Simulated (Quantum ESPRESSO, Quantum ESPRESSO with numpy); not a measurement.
# KI: |S| of electrons against n = N_ionised, fitted and tested on a withheld row

System: KI, 1 K and 1 I in the cell, space group Pm-3m. Cell as run: a = 4.121, b = 4.121, c = 4.121 Å, angles 90.0, 90.0, 90.0°, 2 atoms. From the study “KI: polar coupling, polarons and model mobilities”.

Method: DFT LDA, scalar-relativistic, plane waves, PseudoDojo norm-conserving pseudopotentials (Quantum ESPRESSO 7.5). Settings shared by all rows: cutoff 72 Ry, fixed occupations. The relaxation-time mobilities include in-scattering, computed again from the inputs after a first pass without it. The continuum model cannot tell whether a carrier traps itself on a few atoms, as holes do in many halides and oxides. Two models stand side by side: the polaron model dresses the carrier and counts polar modes alone, while the relaxation-time model keeps the bare mass and adds acoustic and impurity scattering, so their mobilities need not agree. Hellwarth's formula also reads low where kT is well under the phonon energy, by about 3kT/2ħω. These are closed-form models on parabolic, isotropic bands, good for trends.

Parabolic valleys; elastic rates added, polar scattering with in-scattering (Rode's ladder).

Results; the value marked ? is withheld:

```tsv
n = N_ionised (cm⁻³)	|S| of electrons (μV/K)
1.000e15	932
1.000e16	734
1.000e17	?
1.000e18	348
1.000e19	166
1.000e20	48
```

Q: Fit the rows given and predict the |S| of electrons at n = N_ionised = 1.000e17 cm⁻³.

**Law.** For a non-degenerate semiconductor the Seebeck coefficient moves by (k/e) ln 10 = 198 μV/K for each decade of carriers, a straight line in log10 n. Only rows with |S| over 200 μV/K (a picked bound, near the onset of degeneracy) and past any maximum of |S| are used. In symbols, S = c0 + c1 log10 n, with |S| of electrons in μV/K.

**Fit.** Least squares on 3 rows: the means are 16.3333 for log10 n and 671.333 for the value; the sums about the means are Sxx = 4.66667 and Sxy = -907.333. So c1 = Sxy/Sxx = -194.43 and c0 = 671.333 − c1 × 16.3333 = 3847.

```tsv
n = N_ionised (cm⁻³)	log10 n	computed	fit	computed − fit
1.000e15	15	932	930.5	1.5
1.000e16	16	734	736.1	-2.1
1.000e18	18	348	347.3	0.7
```

The slope is -194 μV/K a decade, 98 % of the non-degenerate 198.

**Prediction.** At n = N_ionised = 1.000e17 cm⁻³, log10 n = 17, so the law predicts 541.7 μV/K. The computed value is 539 μV/K, 2.7 below the prediction (0.5 % of it). The row lies between fitted rows, so this is an interpolation.

Measured cost of this study's runs, whether or not they are used above (LDA, KI, 2 atoms, cutoff 72 Ry), on shared hosts:

| program | run | k-mesh | dense mesh | hardware | runs | wall time |
| --- | --- | --- | --- | --- | --- | --- |
| Quantum ESPRESSO's pw.x | SCF | 4×4×4 | – | 4 MPI ranks of Arm Neoverse V1 | 7 | 3.2 to 4.9 s each |
| Quantum ESPRESSO's pw.x | cell relaxation | 6×6×6 | – | 4 MPI ranks of Arm Neoverse V1 | 1 | 37 s |
| Quantum ESPRESSO's pw.x | SCF | 6×6×6 | – | 4 MPI ranks of Arm Neoverse V1 | 1 | 5.9 s |
| Quantum ESPRESSO's pw.x | states at fixed density | 16×16×16 | 16×16×16 | 4 MPI ranks of Arm Neoverse V1 | 1 | 52 s |
| Quantum ESPRESSO's pw.x | bands at fixed density | – | – | 4 MPI ranks of Arm Neoverse V1 | 8 | 2.4 to 43 s each |
| Quantum ESPRESSO's ph.x | phonons by linear response | 6×6×6 | – | 4 MPI ranks of Arm Neoverse V1 | 1 | 87 s |
| Quantum ESPRESSO's dynmat.x | zone-centre modes, IR and Raman | 6×6×6 | – | 1 thread of Arm Neoverse V1 | 2 | 0.45 s each |

Each time is that of one step. Some steps read the files of earlier runs, which need not all be listed here.

[Launcher and loader lines and one remark on files are left out of these logs.]

[Logs are printed without paths, hosts, clocks, repeated set-up lines and the standing remarks that a program may print on its own settings, such as how far it seeks lower states.]

[Hosts, paths, dates, database ids (printed as entryN), source tags and the programs' standing remarks are cut or masked in the printed files.]
